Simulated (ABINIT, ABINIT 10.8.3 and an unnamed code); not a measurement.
# BaSnF6 (R-3): Bethe-Salpeter spectra with ABINIT

Wanted: excitons and ε₂ of BaSnF6 (R-3), with cost.

Calculated with ABINIT 10.8.3 and the unnamed code; PBEsol and many-body steps on it, plane waves.

**1. The starting structure**

Symmetry: R-3, No. 148, trigonal system. Conventional cell: a = 7.403 Å, b = 7.403 Å, c = 7.406 Å, α = 90.00°, β = 90.00°, γ = 120.00°. Ba has 12 F at 2.80 to 2.93 Å nearest. Sn has 6 F at 1.98 Å nearest. Nearest to F lie 1 Sn at 1.98 Å and 2 Ba at 2.80 to 2.93 Å. Farther neighbours and most contacts between anions are not listed.

Structure file:

```cif
data_structure
_symmetry_space_group_name_H-M 'R-3:H'
_symmetry_Int_Tables_number 148
_cell_length_a 7.4026
_cell_length_b 7.4026
_cell_length_c 7.4062
_cell_angle_alpha 90.000
_cell_angle_beta 90.000
_cell_angle_gamma 120.000
_cell_volume 351.47
loop_
_atom_site_label
_atom_site_type_symbol
_atom_site_symmetry_multiplicity
_atom_site_Wyckoff_symbol
_atom_site_fract_x
_atom_site_fract_y
_atom_site_fract_z
_atom_site_occupancy
Ba1 Ba 3 a 0.00000 0.00000 0.00000 1
Sn1 Sn 3 b 0.00000 0.00000 0.50000 1
F1 F 18 f 0.93574 0.76512 0.33450 1
```

The cell and positions are those that the Materials Project relaxed with its own functionals (PBE, PBE+U or r2SCAN), kept fixed. Spin-orbit coupling is left out unless a step names it.

**2. Empty states on the mesh, 2×2×2 mesh, 98 bands**

This step: ABINIT 10.8.3; DFT, PBEsol, plane waves, norm-conserving pseudopotentials.

The sums over transitions need many empty states on a uniform mesh; this step solves for them.

The input, run.abi:

```
acell 3*1.0 Angstrom
rprim 
  3.701286472037 2.136938740979 2.468737320700
  -3.701286472037 2.136938740979 2.468737320700
  0.000000000000 -4.273877481957 2.468737320700
ntypat 3
znucl 56 50 9
natom 8
typat 1 2 3 3 3 3 3 3
xred 
  0.000000000000 0.000000000000 0.000000000000
  0.500000000000 0.500000000000 0.500000000000
  0.270237980000 0.163880790000 0.569378450000
  0.569378450000 0.270237980000 0.163880790000
  0.836119210000 0.430621550000 0.729762020000
  0.430621550000 0.729762020000 0.836119210000
  0.729762020000 0.836119210000 0.430621550000
  0.163880790000 0.569378450000 0.270237980000
pp_dirpath "pseudos"
pseudos "Ba.upf, Sn.upf, F.upf"
ecut 36
ngkpt 2 2 2
nshiftk 1
shiftk 0 0 0
kptopt 1
chksymbreak 0
iscf -2
irdden 1
istwfk *1
nband 98
nbdbuf 8
tolwfr 1e-09
nstep 60
prtvol 0
indata_prefix "in"
outdata_prefix "out"
tmpdata_prefix "tmp"
```

On the command line:

```
$ OMP_NUM_THREADS=1 mpirun -n 4 abinit run.abi > log
```

Numbers of over 12 decimals in the logs are rounded to 6 here.

The program printed:

```text
.Version 10.8.3 of ABINIT. v10.8.2 released Aug 2026.

 Symmetries : space group R-3 (#148); Bravais hR (rhombohedral)
[... echo of the input left out ...]
== DATASET  1 ==================================================================
-   mpi_nproc: 4, omp_nthreads: 1 (-1 if OMP is not activated)

--- !DatasetInfo
iteration_state: {dtset: 1, }
dimensions: {natom: 8, nkpt: 4, mband: 98, nsppol: 1, nspinor: 1, nspden: 1, mpw: 8173, }
cutoff_energies: {ecut:  36.0, pawecutdg:  -1.0, }
[...]
1.21449    1.22862    1.22862    1.23931    1.23931    1.25924    1.27867    1.27867
   1.29645    1.35301    1.35545    1.35545    1.35865    1.35865    1.36481    1.38858
   1.38859    1.40748
 prteigrs : prtvol=0 or 1, do not print more k-points.

== END DATASET(S) ==============================================================
================================================================================

 -outvars: echo values of variables after computation  --------
            nband          98
             nkpt           4
          spgroup         148
 [... the other variables as echoed above ...]

 Calculation completed.
```

Run time: 52 s. Hardware: 4 MPI ranks of Arm Neoverse N1, shared host; peak memory 0.38 GiB; 3.4 min of CPU time.

This step gave:

```yaml
gap: 5.296 eV
k_of_the_valence_top: 0.5, 0, 0
k_of_the_conduction_bottom: 0, 0, 0
least_direct_gap: 5.308 eV
k_points_computed: 4
lowest_point_of_the_top_converged_band_above_the_valence_top: 35.94 eV
```

On this mesh the gap is 5.296 eV.

The density comes from a self-consistent run that is not shown.

**3. Screening, 2×2×2 mesh, 90 bands, screening to 98 eV**

The RPA dielectric matrix is built and inverted for each q.

This step: RPA screening on PBEsol, plane waves, norm-conserving pseudopotentials.

run.abi: that of step 2 with these lines changed.

```diff
@@ -26,10 +26,11 @@
 chksymbreak 0
-iscf -2
-irdden 1
 istwfk *1
-nband 98
-nbdbuf 8
-tolwfr 1e-09
-nstep 60
-prtvol 0
+occopt 1
+irdwfk 1
+optdriver 3
+nband 90
+ecuteps 3.6
+inclvkb 2
+awtr 1
+symchi 1
 indata_prefix "in"
```

The program printed:

```text
.Version 10.8.3 of ABINIT. v10.8.2 released Aug 2026.

 Symmetries : space group R-3 (#148); Bravais hR (rhombohedral)
[... echo of the input left out ...]
== DATASET  1 ==================================================================
-   mpi_nproc: 4, omp_nthreads: 1 (-1 if OMP is not activated)

--- !DatasetInfo
iteration_state: {dtset: 1, }
dimensions: {natom: 8, nkpt: 4, mband: 90, nsppol: 1, nspinor: 1, nspden: 1, mpw: 8173, }
cutoff_energies: {ecut:  36.0, pawecutdg:  -1.0, }
[...]
--------------------------------------------------------------------------------
[... chi0 elements left out ...]
 For q-point:  0.000010 0.000020 0.000030
  dielectric constant =   2.4078
  dielectric constant without local fields =   2.6053

  Average fulfillment of the sum rule on Im[epsilon] for q-point    1 :     32.85  [%]
[... wings left out ...]
  q-point number  2        q = ( 0.500000, 0.000000, 0.000000) [r.l.u.]
--------------------------------------------------------------------------------
[... chi0 elements left out ...]
  Average fulfillment of the sum rule on Im[epsilon] for q-point    2 :     39.97  [%]

 [... 2 further q-points ...]
```

Wall time 50 s (4 MPI ranks); peak memory 1.2 GiB; 3.3 min of CPU time.

This step gave:

```yaml
eps_infinity_with_local_fields_on_this_mesh_along_the_program_s_q_direction: 2.408
the_same_without_local_fields: 2.605
plasma_frequency: 27.87 eV
plane_waves_in_the_screening_matrix: 243
```

Local fields lower ε∞ by 8 %. On a Γ-centred mesh this coarse the value itself is usually too large, while a short band sum pulls it down.

**4. Self-energy, 2×2×2 mesh, 90 bands, screening to 98 eV**

The self-energy is evaluated for the states that the input lists, and the levels follow from it, in one-shot runs by the linearised quasiparticle equation.

This step: G0W0 on PBEsol, plane waves, norm-conserving pseudopotentials.

run.abi: that of step 3 with these lines changed.

```diff
@@ -29,8 +29,17 @@
 irdwfk 1
-optdriver 3
+optdriver 4
 nband 90
+gwcalctyp 0
+ecutsigx 36
+symsigma 1
+nkptgw 2
+kptgw 
+  0.5000000000 0.0000000000 0.0000000000
+  0.0000000000 0.0000000000 0.0000000000
+bdgw 
+  32 35
+  31 36
 ecuteps 3.6
-inclvkb 2
-awtr 1
-symchi 1
+irdscr 1
+ppmodel 1
 indata_prefix "in"
```

The program printed:

```text
.Version 10.8.3 of ABINIT. v10.8.2 released Aug 2026.

 Symmetries : space group R-3 (#148); Bravais hR (rhombohedral)
[... echo of the input left out ...]
== DATASET  1 ==================================================================
-   mpi_nproc: 4, omp_nthreads: 1 (-1 if OMP is not activated)

--- !DatasetInfo
iteration_state: {dtset: 1, }
dimensions: {natom: 8, nkpt: 4, mband: 90, nsppol: 1, nspinor: 1, nspden: 1, mpw: 8173, }
cutoff_energies: {ecut:  36.0, pawecutdg:  -1.0, }
[...]
Band     E0 <VxcDFT>   SigX SigC(E0)      Z dSigC/dE  Sig(E)    E-E0       E
[...]
35  10.112 -12.037  -6.792  -2.656   0.875  -0.143  -9.773   2.264  12.377
       36  10.112 -12.037  -6.792  -2.656   0.875  -0.143  -9.773   2.264  12.377

== END DATASET(S) ==============================================================
================================================================================

 -outvars: echo values of variables after computation  --------
           etotal      0.0000000000E+00
            nband          90
             nkpt           4
          spgroup         148
 [... the other variables as echoed above ...]

 Calculation completed.
```

The job ended after 15 s (4 MPI ranks; peak memory 0.78 GiB; 60 s of CPU time).

Numbers from this step:

```yaml
g0w0_gap_on_the_points_computed: 9.036 eV
starting_gap_on_the_mesh: 5.296 eV
k_of_the_valence_top: 0.5, 0, 0
k_of_the_conduction_bottom: 0, 0, 0
least_direct_g0w0_gap_on_the_computed_points: 9.071 eV
```

The gap on the mesh goes from 5.30 eV to 9.04 eV, a correction of +3.74 eV.

The gap opens by 3.740 eV; the next steps shift the empty bands rigidly by 3.740 eV.

**5. Excitons**

Light makes an electron and a hole together. The Bethe-Salpeter equation adds their screened attraction and their exchange, in a window of bands around the gap.

This step: Bethe-Salpeter equation on PBEsol with a scissors shift, plane waves, norm-conserving pseudopotentials.

run.abi: that of step 4 with these lines changed.

```diff
@@ -29,17 +29,17 @@
 irdwfk 1
-optdriver 4
-nband 90
-gwcalctyp 0
-ecutsigx 36
-symsigma 1
-nkptgw 2
-kptgw 
-  0.5000000000 0.0000000000 0.0000000000
-  0.0000000000 0.0000000000 0.0000000000
-bdgw 
-  32 35
-  31 36
+optdriver 99
+bs_calctype 1
+mbpt_sciss 3.740 eV
+bs_loband 16
+nband 38
+bs_exchange_term 1
+bs_coulomb_term 11
+bs_coupling 0
+bs_algorithm 1
+bs_freq_mesh 0 15 0.1 eV
+zcut 0.15 eV
 ecuteps 3.6
+ecutwfn 18
+inclvkb 2
 irdscr 1
-ppmodel 1
 indata_prefix "in"
```

The program printed:

```text
.Version 10.8.3 of ABINIT. v10.8.2 released Aug 2026.

 Symmetries : space group R-3 (#148); Bravais hR (rhombohedral)
[... echo of the input left out ...]
== DATASET  1 ==================================================================
-   mpi_nproc: 4, omp_nthreads: 1 (-1 if OMP is not activated)

--- !DatasetInfo
iteration_state: {dtset: 1, }
dimensions: {natom: 8, nkpt: 4, mband: 38, nsppol: 1, nspinor: 1, nspden: 1, mpw: 2918, }
cutoff_energies: {ecut:  18.0, pawecutdg:  -1.0, }
electrons: {nelect:   6.60000000E+01, charge:   0.00000000E+00, occopt:   1.00000000E+00, tsmear:   1.00000000E-02, }

 Exciton: Calculation of dielectric properties by solving the Bethe-Salpeter equation
 in frequency domain and reciprocal space on a transitions basis set.
 Based on a program developed by L. Reining, V. Olevano, F. Sottile,
 S. Albrecht, and G. Onida. Incorporated in ABINIT by M. Giantomassi.

.Using double precision arithmetic ; gwpc =  8

[... cell and pseudopotentials left out ...]
--------------------------------------------------------------------------------

 ==== K-mesh for the wavefunctions ====
 Number of points in the irreducible wedge :     4
[... list of points left out ...]
 Together with  6 symmetry operations and time-reversal symmetry
 yields     8 points in the full Brillouin Zone.

 ==== Q-mesh for the screening function ====
 Number of points in the irreducible wedge :     4
[... list of points left out ...]
 Together with  6 symmetry operations and time-reversal symmetry
 yields     8 points in the full Brillouin Zone.

 vcoul_init : cutoff-mode = AUXILIARY_FUNCTION
 q-points for optical limit:   1
     1)      0.000010    0.000020    0.000030
 setmesh: FFT mesh size selected  =    25x   25x   25
          total number of points  =        15625

 ==== Fundamental parameters for the solution of the Bethe-Salpeter equation: ====
 Algorithm: Direct diagonalization.
 Dimension of the v, W matrices,  npweps  = 243
 Cutoff for the wavefunctions,    npwwfn  = 2871
 Number of k-points in the IBZ,   nkibz   = 4
 Highest empty band included,     nband   = 38
 === Spin UP ===
 Number of resonant transitions          720
 Lowest occupied state                   16
 Highest occupied state                  33
 Lowest unoccupied state                 34
 Highest unoccupied state                38
 Minimum frequency [eV]           Emin    =   0.00
 Maximum frequency [eV]           Emax    =  15.00
 Frequency step [eV]              dE      =   0.10
 Lorentzian broadening [eV]       eta     =   0.15
 RPA L0 with KS energies and KS wavefunctions
 Scissors operator energy [eV] =          3.74
 Local fields effects (v term) included
 Excitonic effects (W term) included
 Full W_GG' included
 W is read from an external SCR file
 Resonant-only calculation (Hermitian case)

 Calculating epsilon_Macro(q-->0,w), along the following directions:
 q = (  1.457823  0.000000  0.000000) [r.l.u.]
 q = (  0.000000  1.457823  0.000000) [r.l.u.]
 q = (  0.000000  0.000000  1.457823) [r.l.u.]
 q = (  1.113196 -1.113196  0.000000) [r.l.u.]
 q = (  0.642704  0.642704 -1.285408) [r.l.u.]
 q = (  0.742496  0.742496  0.742496) [r.l.u.]
 Number of electrons calculated from density =   65.8541; Expected =   66.0000
 average of density, n =  0.083294
 r_s =    1.4205
 omega_plasma =   27.8396 [eV]

. Writing resonant excitonic Hamiltonian on file out_BSR; file size=   0.00 [Gb].
 Direct diagonalization of the resonant excitonic Hamiltonian, Matrix size= 720
. Using LAPACK sequential version.
 Excitonic eigenvalues in eV up to n=   32
   6.87768   7.19697   7.19936   7.25895   7.26105   7.35338   7.72010   7.72124
   7.75157   7.94038   7.94102   7.99681   8.21788   8.34239   8.34470   8.41298
   8.41648   8.50764   8.61541   8.61597   8.72465   8.74173   8.74497   8.77998
   8.80544   8.80911   8.88408   8.89674   8.89958   8.91107   8.93400   8.96380

 First excitonic eigenvalue=    6.88 [eV]
 Last  excitonic eigenvalue=   18.33 [eV]

 GW  direct gap       9.05  0.00 [eV]
 EXC direct gap       6.88  0.00 [eV]
 EXC binding energy   2.17  0.00 [eV]

 Excitonic eigenvalues up to the GW energy gap [eV]
  1 (  6.88  0.00)
  2 (  7.20  0.00)
  3 (  7.20  0.00)
  4 (  7.26  0.00)
  5 (  7.26  0.00)
  6 (  7.35  0.00)
[...]
33 (  8.97  0.00)
 34 (  9.03  0.00)
 35 (  9.03  0.00)

 Macroscopic dielectric function:
 omega [eV] <KS_RPA_nlf>  <GW_RPA_nlf>  <BSE>
   0.0000   1.6988   0.0000   1.4870   0.0000   1.5998   0.0000
   0.1000   1.6989   0.0003   1.4870   0.0001   1.5999   0.0002
   0.2000   1.6992   0.0006   1.4871   0.0002   1.6001   0.0004
   0.3000   1.6997   0.0009   1.4873   0.0003   1.6004   0.0006
   0.4000   1.7005   0.0013   1.4875   0.0004   1.6009   0.0008
   0.5000   1.7014   0.0016   1.4878   0.0005   1.6014   0.0010
   0.6000   1.7026   0.0019   1.4881   0.0006   1.6021   0.0012
   0.7000   1.7039   0.0022   1.4886   0.0007   1.6030   0.0014
   0.8000   1.7055   0.0026   1.4890   0.0008   1.6040   0.0016
   0.9000   1.7073   0.0029   1.4896   0.0009   1.6051   0.0018

 Writing KS-RPA macroscopic dielectric function without local fields to file: out_RPA_NLF_MDF
 Writing GW-RPA macroscopic dielectric function without local fields to file: out_GW_NLF_MDF
 Writing EXC Macroscopic dielectric function to file: out_EXC_MDF

== END DATASET(S) ==============================================================
================================================================================

 -outvars: echo values of variables after computation  --------
           etotal      0.0000000000E+00
            nband          38
             nkpt           4
          spgroup         148
 [... the other variables as echoed above ...]

 Calculation completed.
```

Wall time 58 s (4 MPI ranks); peak memory 0.46 GiB.

Numbers from this step:

| Item | Value |
| --- | --- |
| direct gap of the transition levels | 9.048 eV |
| transitions in the window | 720 |
| first strong exciton (over a fiftieth of the strongest listed) | 7.197 eV |
| lowest state | 6.878 eV |
| binding of the lowest state below the direct gap | 2.170 eV |
| Coulomb term of one mesh cell | 1.736 eV |

The binding is 1.3 times the screened Coulomb term of one mesh cell (1.74 eV), so it is not shown settled.

The lowest state lies at 6.878 eV, 2.170 eV under the direct gap.

Lines within 3 meV are set at the lowest of them, and the highest group, which the list may cut short, is left out. Lines of the exciton spectrum (strongest = 100):

```csv
position (eV),lines merged,"oscillator strength, relative"
6.878,1,0.2
7.197,2,100
7.259,2,8.7
7.353,1,0.0
7.720,2,11
7.752,1,80
7.940,2,0.1
7.997,1,0.1
8.218,1,0.2
8.342,2,10
```

The ε₂ has structure finer than the step of the table below, so its rows give means over 0.5 eV, whole bins alone (the curve runs from 0 to 15 eV). Peaks (eV: height): BSE 7.20: 2.21, 7.70: 1.80, 11.10: 4.91; no electron-hole interaction 9.10: 1.07, 11.00: 1.33, 13.50: 3.09; Kohn-Sham, no shift 5.40: 1.07, 7.30: 1.37, 9.80: 3.05.

Mean over the three Cartesian directions of q; broadening 0.15 eV; transition window only. Limits: finite bands, cutoff and mesh; exchange with frozen shells missing; no spin-orbit coupling; coarse k mesh; exciton not shown settled in the k mesh. The ε₂ by photon energy; means over each step:

```csv
photon energy (eV),BSE,no electron-hole interaction,"Kohn-Sham, no shift"
0.5,9.6e-4,4.9e-4,0.00157
1.0,0.00194,9.5e-4,0.00325
1.5,0.00302,0.00147,0.00513
2.0,0.00424,0.00204,0.00736
2.5,0.00564,0.00264,0.0102
3.0,0.00736,0.00329,0.0142
3.5,0.00955,0.00407,0.0203
4.0,0.0125,0.00495,0.0313
4.5,0.0166,0.00602,0.0595
5.0,0.0232,0.00735,0.252
5.5,0.0347,0.00900,0.709
6.0,0.0602,0.0112,0.542
6.5,0.150,0.0143,0.665
7.0,1.05,0.0189,1.02
7.5,1.36,0.0268,0.968
8.0,0.849,0.0436,0.721
8.5,0.414,0.105,0.709
9.0,0.345,0.631,2.10
9.5,0.845,0.581,2.71
10.0,1.11,0.509,2.80
10.5,0.992,0.872,2.26
11.0,3.64,1.10,1.30
11.5,2.56,0.835,0.649
12.0,1.53,0.557,0.477
12.5,0.929,1.42,0.221
13.0,0.825,2.48,0.312
13.5,0.574,2.86,0.207
14.0,0.439,2.53,0.0746
14.5,0.345,1.78,0.0644
```

**6. Triplet (no exchange term)**

run.abi: that of step 5 with these lines changed.

```diff
@@ -32,5 +32,5 @@
 mbpt_sciss 3.740 eV
-bs_loband 16
-nband 38
-bs_exchange_term 1
+bs_loband 17
+nband 35
+bs_exchange_term 0
 bs_coulomb_term 11
@@ -38,3 +38,3 @@
 bs_algorithm 1
-bs_freq_mesh 0 15 0.1 eV
+bs_freq_mesh 0 13 0.1 eV
 zcut 0.15 eV
```

The program printed:

```text
.Version 10.8.3 of ABINIT. v10.8.2 released Aug 2026.

 Symmetries : space group R-3 (#148); Bravais hR (rhombohedral)
[... echo of the input left out ...]
== DATASET  1 ==================================================================
-   mpi_nproc: 4, omp_nthreads: 1 (-1 if OMP is not activated)

--- !DatasetInfo
iteration_state: {dtset: 1, }
dimensions: {natom: 8, nkpt: 4, mband: 35, nsppol: 1, nspinor: 1, nspden: 1, mpw: 2918, }
cutoff_energies: {ecut:  18.0, pawecutdg:  -1.0, }
electrons: {nelect:   6.60000000E+01, charge:   0.00000000E+00, occopt:   1.00000000E+00, tsmear:   1.00000000E-02, }

 Exciton: Calculation of dielectric properties by solving the Bethe-Salpeter equation
 in frequency domain and reciprocal space on a transitions basis set.
 Based on a program developed by L. Reining, V. Olevano, F. Sottile,
 S. Albrecht, and G. Onida. Incorporated in ABINIT by M. Giantomassi.

.Using double precision arithmetic ; gwpc =  8

[... cell and pseudopotentials left out ...]
--------------------------------------------------------------------------------

 ==== K-mesh for the wavefunctions ====
 Number of points in the irreducible wedge :     4
[... list of points left out ...]
 Together with  6 symmetry operations and time-reversal symmetry
 yields     8 points in the full Brillouin Zone.

 ==== Q-mesh for the screening function ====
 Number of points in the irreducible wedge :     4
[... list of points left out ...]
 Together with  6 symmetry operations and time-reversal symmetry
 yields     8 points in the full Brillouin Zone.

 vcoul_init : cutoff-mode = AUXILIARY_FUNCTION
 q-points for optical limit:   1
     1)      0.000010    0.000020    0.000030
 setmesh: FFT mesh size selected  =    25x   25x   25
          total number of points  =        15625

[...]
average of density, n =  0.083294
 r_s =    1.4205
 omega_plasma =   27.8396 [eV]

. Writing resonant excitonic Hamiltonian on file out_BSR; file size=   0.00 [Gb].
 Direct diagonalization of the resonant excitonic Hamiltonian, Matrix size= 272
. Using LAPACK sequential version.
 Excitonic eigenvalues in eV up to n=   32
   6.85172   7.09154   7.09351   7.21523   7.21702   7.31905   7.55132   7.55243
   7.55620   7.68289   7.68414   7.93841   7.93880   7.99423   8.17616   8.30061
   8.30210   8.45919   8.46115   8.49072   8.67174   8.71041   8.71531   8.74063
   8.74767   8.78122   8.88329   8.89408   8.89614   8.90969   8.93197   8.93474

 First excitonic eigenvalue=    6.85 [eV]
 Last  excitonic eigenvalue=   14.95 [eV]

 GW  direct gap       9.05  0.00 [eV]
 EXC direct gap       6.85  0.00 [eV]
 EXC binding energy   2.20  0.00 [eV]

 Excitonic eigenvalues up to the GW energy gap [eV]
  1 (  6.85  0.00)
  2 (  7.09  0.00)
  3 (  7.09  0.00)
[...]
36 (  9.04  0.00)
 37 (  9.04  0.00)

 Macroscopic dielectric function:
 omega [eV] <KS_RPA_nlf>  <GW_RPA_nlf>  <BSE>
   0.0000   1.4612   0.0000   1.3114   0.0000   1.4145   0.0000
   0.1000   1.4613   0.0002   1.3114   0.0001   1.4146   0.0002
   0.2000   1.4615   0.0005   1.3115   0.0001   1.4148   0.0003
[...]
0.8000   1.4665   0.0020   1.3129   0.0006   1.4183   0.0014
   0.9000   1.4680   0.0023   1.3133   0.0006   1.4193   0.0016

 Writing KS-RPA macroscopic dielectric function without local fields to file: out_RPA_NLF_MDF
 Writing GW-RPA macroscopic dielectric function without local fields to file: out_GW_NLF_MDF
 Writing EXC Macroscopic dielectric function to file: out_EXC_MDF

== END DATASET(S) ==============================================================
================================================================================

 -outvars: echo values of variables after computation  --------
           etotal      0.0000000000E+00
            nband          35
             nkpt           4
          spgroup         148
 [... the other variables as echoed above ...]

 Calculation completed.
```

Elapsed: 21 s, on 4 MPI ranks; peak memory 0.43 GiB.

The lowest triplet lies at 6.852 eV; without spin-orbit coupling triplets are dark, so no spectrum is read.

[end of part 1 of 3]

[Paths, hosts, dates, memory and timing lines, banners, echoed tables and standing remarks are left out of the program output.]

[Logs are printed without paths, hosts, clocks, repeated set-up lines and the standing remarks that a program may print on its own settings, such as how far it seeks lower states.]

[Runs of the session that timed out or met a known fault of the program may be left out.]

[Hosts, paths, dates, database ids (printed as entryN), source tags and the programs' standing remarks are cut or masked in the printed files.]

[G0W0 gaps are taken among the corrected bands and points alone; a level outside them can change the order at an edge.]

[Where the unnamed code stands beside ABINIT at settings called matched, ABINIT's density can come from a denser mesh and the files from another edition; pairs whose starting gaps differed by over 0.03 eV were left out, so agreement reads better than it is.]
